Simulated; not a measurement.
# InTe (model structure): what the settings do to the optical spectrum, part 2 of 2

How far do the settings move the optical read-outs of InTe (model structure)? The cell was made here by substitution or stacking, whether or not such a phase is known.

DFT, PBE, plane-wave PAW, default files, scalar-relativistic, independent-particle optical response without local fields.

So far. Step 4 (Line width, 0.2 eV): The static polarisability goes from 4.72 to 4.73 Å, the least direct gap stays at 1.56 eV, the onset stays at 1.56 eV and the strongest peak, at 2.33 eV before, now lies at 4.44 eV (another peak of like height takes the lead), at about the same cost.

## (7) Scissors of 1.5 eV

A scissors shift moves all empty bands up rigidly, as a cheap stand-in for the quasiparticle correction.

The input, input.yaml:

```yaml
crystal:
  lattice:
    - [6.1495827009, 0.1754173433, 0.0]
    - [-4.6964772411, 3.973819342, 0.0]
    - [0.0, 0.0, 18.74]
  atoms:
    - { symbol: Te, position: [0.5964732884, 0.4035267116, 0.4000969523] }
    - { symbol: Te, position: [0.1701638616, 0.8298361384, 0.5999030477] }
    - { symbol: In, position: [0.0029116994, -0.0029116994, 0.4825186579] }
    - { symbol: In, position: [0.7637254506, 0.2362745494, 0.5174813421] }
kpoints:
  mp_grid: { grid: [7, 7, 1] }
scf:
  occupations: { method: fixed }
hamiltonian:
  xc: pbe
  pseudopotentials: { kind: paw }
output:
  optics:
    e_range: [0, 15]
    de: 0.05
    sigma: 0.1
    scissors: 1.5
    nscf_kmesh: { grid: [12, 12, 1] }
    bands: { spectra_wanted_up_to: 15 }
```

Started as:

```
$ dft run input.yaml --threads 4 --pin off --max-ram 8192MiB --backend cpu --events-out ev --progress --plain --runs-dir out
```

Numbers of over 12 decimals in the logs are rounded to 6 here.

Output:

```text
[...]
Crystal: 4 atoms, lattice volume = 473.394 Å³
Basis set: ecut = 420 eV, 9275 PW (Γ)
Bands: 35, of which v1, the nominal top of the filled ones, is band 29 counted from 1 (28 counted from 0)
[...]
k-points: 16 of 49
[...]
SCF 1 converged in 10 iterations: F = -25156.792040 eV  dr2 = 4.99e-12
[...]
SCF converged after 10 iterations
Free energy (F): -25156.792040 eV
[...]
Fermi energy:    -1.523175 eV
[...]
(head of the table of spectra)
# eps_inf(xx yy zz) = 3.153850 3.021477 2.589127
# eps_inf_bands = all
# eps_inf_summed_bands(xx yy zz) = 3.114042 2.981734 2.549182
# eps_inf_completed(xx yy zz) = 3.153850 3.021477 2.589127
# k_sum = mesh_cells
# eps2_relative_error = 0.0016
# eps_inf_relative_error = 0.0040
# f_sum_n_eff(xx yy zz) = 26.227073 26.273934 26.194504 of n_electrons = 58.000000
# f_sum_n_eff_momentum_only(xx yy zz) = 17.634753 17.611589 17.550359
# n_bands = 109
# n_bands_set_by = photon_energy
# valid_up_to_ev = 20.037562
# evaluated_top_ev = 58.150000
# all_electron_strengths = true
# band_completion = completed
# lanczos_steps = 7
# wanted_up_to_ev = 15.000000
# change_inside_cells = 0.0006 (estimated)
```

The job ended after 66 s (4 threads of Intel Xeon 6975P-C (Granite Rapids), shared host; peak memory 2.9 GiB).

Numbers from this step:

- static polarisability along x: 3.212 Å
- onset (0.5 % absorbance, or the direct gap if higher): 3.058 eV
- strongest absorbance peak: 3.831 eV
- peak absorbance: 23.60 %
- least direct gap on the mesh: 3.058 eV
- bands summed: 109
- spectra valid up to: 20.04 eV
- program's estimate of the k-sum error in Im epsilon: 0.16 %
- electrons in the f-sum: 26.23

The runs together, line E ∥ x. Absorbance of the free sheet, E ∥ x against photon energy; read off at these points:

```
photon energy (eV)  base run (%)  scissors of 1.5 eV (%)
             1.250        5.0e-5                       0
             1.500          1.06                       0
             1.750          4.35                       0
             2.000          4.86                       0
             2.250          12.8                       0
             2.350          15.9                       0
             2.500          10.9                       0
             2.750          7.21                  1.1e-4
             3.000          5.25                    2.08
             3.250          5.85                    7.75
             3.500          9.71                    8.17
             3.550          10.1                    8.46
             3.750          8.56                    19.3
             3.850          8.50                    23.4
             3.950          9.60                    18.0
             4.000          9.15                    16.2
             4.250          11.8                    10.7
             4.400          14.5                    8.21
             4.500          13.4                    7.67
             4.750          10.9                    8.31
             5.000          12.9                    13.3
             5.250          10.4                    11.6
             5.500          10.4                    12.1
             5.750          7.85                    15.3
             5.900          6.60                    18.5
             6.000          6.72                    17.0
             6.250          8.91                    13.9
             6.500          7.07                    16.1
             6.750          6.89                    13.0
             7.000          7.35                    12.8
             7.250          7.30                    9.68
             7.500          5.50                    8.25
             7.750          5.66                    10.8
             8.000          4.93                    8.55
             8.250          5.00                    8.29
             8.500          5.01                    8.78
             8.750          4.81                    8.67
             9.000          5.65                    6.52
             9.250          4.03                    6.68
             9.500          3.37                    5.80
             9.750          3.37                    5.85
            10.000          2.73                    5.84
            10.250          2.49                    5.59
            10.500          2.40                    6.53
            10.750          2.46                    4.65
            11.000          2.40                    3.87
            11.250          2.84                    3.87
            11.500          2.76                    3.12
            11.750          2.80                    2.84
            12.000          2.45                    2.73
            12.250          2.71                    2.79
            12.500          2.68                    2.71
            12.750          1.69                    3.21
            13.000          1.52                    3.10
            13.250          1.66                    3.14
            13.500          1.71                    2.75
            13.750          1.60                    3.03
            14.000          1.28                    3.00
            14.250          1.30                    1.89
            14.500          1.18                    1.70
            14.750          1.14                    1.84
            15.000          1.11                    1.90
```

The static polarisability goes from 4.72 to 3.21 Å, the least direct gap goes from 1.56 to 3.06 eV, the onset goes from 1.56 to 3.06 eV and the strongest peak goes from 2.33 to 3.83 eV, at about the same cost.

## (8) Uniaxial strain, x +4.0 %

How does the response follow a deformation of the cell?

input.yaml: that of step 7 with these lines changed.

```diff
@@ -2,4 +2,4 @@
   lattice:
-    - [6.1495827009, 0.1754173433, 0.0]
-    - [-4.6964772411, 3.973819342, 0.0]
+    - [6.3955660089, 0.1754173433, 0.0]
+    - [-4.8843363308, 3.973819342, 0.0]
     - [0.0, 0.0, 18.74]
@@ -22,3 +22,2 @@
     sigma: 0.1
-    scissors: 1.5
     nscf_kmesh: { grid: [12, 12, 1] }
```

Output:

```text
[...]
Crystal: 4 atoms, lattice volume = 492.330 Å³
Basis set: ecut = 420 eV, 9619 PW (Γ)
Bands: 35, of which v1, the nominal top of the filled ones, is band 29 counted from 1 (28 counted from 0)
[...]
k-points: 25 of 49
[...]
SCF 1 converged in 10 iterations: F = -25156.750162 eV  dr2 = 8.39e-12
[...]
SCF converged after 10 iterations
Free energy (F): -25156.750162 eV
[...]
Fermi energy:    -1.710567 eV
[...]
(head of the table of spectra)
# eps_inf(xx yy zz) = 4.472979 3.829743 3.111778
# eps_inf_bands = all
# eps_inf_summed_bands(xx yy zz) = 4.436377 3.793277 3.075186
# eps_inf_completed(xx yy zz) = 4.472979 3.829743 3.111778
# k_sum = mesh_cells
# eps2_relative_error = 0.0022
# eps_inf_relative_error = 0.0038
# f_sum_n_eff(xx yy zz) = 27.799055 27.851706 27.783684 of n_electrons = 58.000000
# f_sum_n_eff_momentum_only(xx yy zz) = 18.118282 18.125954 18.069080
# n_bands = 126
# n_bands_set_by = photon_energy
# valid_up_to_ev = 20.413610
# evaluated_top_ev = 58.950000
# all_electron_strengths = true
# band_completion = completed
# lanczos_steps = 7
# wanted_up_to_ev = 15.000000
# change_inside_cells = 0.0005 (estimated)
```

The job ended after 2.4 min (4 threads; peak memory 4 GiB; 8 min of CPU time).

This step gave:

| Property | Result |
| --- | --- |
| static polarisability along x | 5.179 Å |
| onset (0.5 % absorbance, or the direct gap if higher) | 1.535 eV |
| strongest absorbance peak | 2.110 eV |
| peak absorbance | 16.06 % |
| least direct gap on the mesh | 1.535 eV |
| bands summed | 126 |
| spectra valid up to | 20.41 eV |
| program's estimate of the k-sum error in Im epsilon | 0.22 % |
| electrons in the f-sum | 27.80 |

The atoms keep their fractional positions in the strained cell; they aren't relaxed.

The absorbance of the free sheet, E ∥ x has structure finer than the step of the table below, so its rows give means over 0.5 eV, whole bins alone (the curve runs from 0 to 15 eV). Peaks (eV: height): base run 2.35: 15.9, 3.55: 10.1, 4.40: 14.5, 5.00: 12.9, 6.25: 8.91; uniaxial strain, x +4.0 % 2.10: 16.0, 3.55: 10.9, 4.40: 13.5, 4.90: 12.1, 6.15: 8.35.

The runs together, line E ∥ x. Table of absorbance of the free sheet, E ∥ x by photon energy; means over each step:

| photon energy (eV) | base run (%) | uniaxial strain, x +4.0 % (%) |
| --- | --- | --- |
| 1.0 | 0 | 4.1e-5 |
| 1.5 | 1.72 | 2.81 |
| 2.0 | 5.86 | 10.6 |
| 2.5 | 11.6 | 8.98 |
| 3.0 | 5.62 | 4.77 |
| 3.5 | 8.61 | 8.86 |
| 4.0 | 8.95 | 8.43 |
| 4.5 | 12.9 | 11.8 |
| 5.0 | 11.7 | 10.9 |
| 5.5 | 9.92 | 8.59 |
| 6.0 | 7.27 | 7.06 |
| 6.5 | 7.28 | 7.09 |
| 7.0 | 7.37 | 6.51 |
| 7.5 | 5.77 | 4.94 |
| 8.0 | 5.17 | 4.83 |
| 8.5 | 5.00 | 4.65 |
| 9.0 | 5.05 | 4.59 |
| 9.5 | 3.49 | 3.21 |
| 10.0 | 2.82 | 2.52 |
| 10.5 | 2.43 | 2.61 |
| 11.0 | 2.52 | 2.61 |
| 11.5 | 2.82 | 2.84 |
| 12.0 | 2.55 | 2.68 |
| 12.5 | 2.41 | 1.95 |
| 13.0 | 1.56 | 1.72 |
| 13.5 | 1.70 | 1.64 |
| 14.0 | 1.36 | 1.33 |
| 14.5 | 1.19 | 1.14 |

The static polarisability goes from 4.72 to 5.18 Å, the least direct gap goes from 1.56 to 1.53 eV, the onset goes from 1.56 to 1.53 eV and the strongest peak goes from 2.33 to 2.11 eV, at 2.1 times the base run's time.

## (9) The ladder

Missteps, static runs and runs along another axis are left out of this table.

Times are for 4 threads of Intel Xeon 6975P-C (Granite Rapids), shared host. The runs compared:

```csv
no.,run,static polarisability along x (Å),"onset (0.5 % absorbance, or the direct gap if higher) (eV)",strongest absorbance peak (eV),time,memory (GiB)
1,spectrum,4.725,1.558,2.333,69 s,3.1
2,"line width, 0.2 eV",4.734,1.558,4.438,69 s,3.0
3,functional LDA,5.079,1.450,2.226,74 s,3.1
4,scissors of 1.5 eV,3.212,3.058,3.831,66 s,2.9
5,"uniaxial strain, x +4.0 %",5.179,1.535,2.110,2.4 min,4.0
```

## (10) Results

```
static polarisability along x                         : 4.72 Å
onset (0.5 % absorbance, or the direct gap if higher) : 1.56 eV
strongest absorbance peak                             : 2.33 eV
peak absorbance                                       : 16.0 %
```

What this shows: The static polarisability, missteps apart, moves most in “scissors of 1.5 eV” (-32 %), “uniaxial strain, x +4.0 %” (+10 %) and “functional LDA” (+7 %). It changes by under 1 % in “line width, 0.2 eV”. Lines 0.1 eV wide carry a tail of absorption under the direct gap, past the threshold already at 1.46 eV. Across the runs of step 9 the static polarisability along x runs from 3.21 Å (scissors of 1.5 eV) to 5.18 Å (uniaxial strain, x +4.0 %), while the wall time spans a factor of 2.2. Excitons and phonon-assisted transitions are missing, and so are local fields; PBE gaps are as a rule too small, which pulls the onset down and the polarisability up. In the base run ε includes the program's bounded estimate of what the bands above those summed add. Spin-orbit coupling is left out although heavy atoms are present. In the base run the cell is 18.7 Å high, and the in-plane polarisability is (ε − 1) times that height over 4π; a run in another cell uses its own height.

[Logs are printed without paths, hosts, clocks, repeated set-up lines and the standing remarks that a program may print on its own settings, such as how far it seeks lower states.]

[Hosts, paths, dates, database ids (printed as entryN), source tags and the programs' standing remarks are cut or masked in the printed files.]
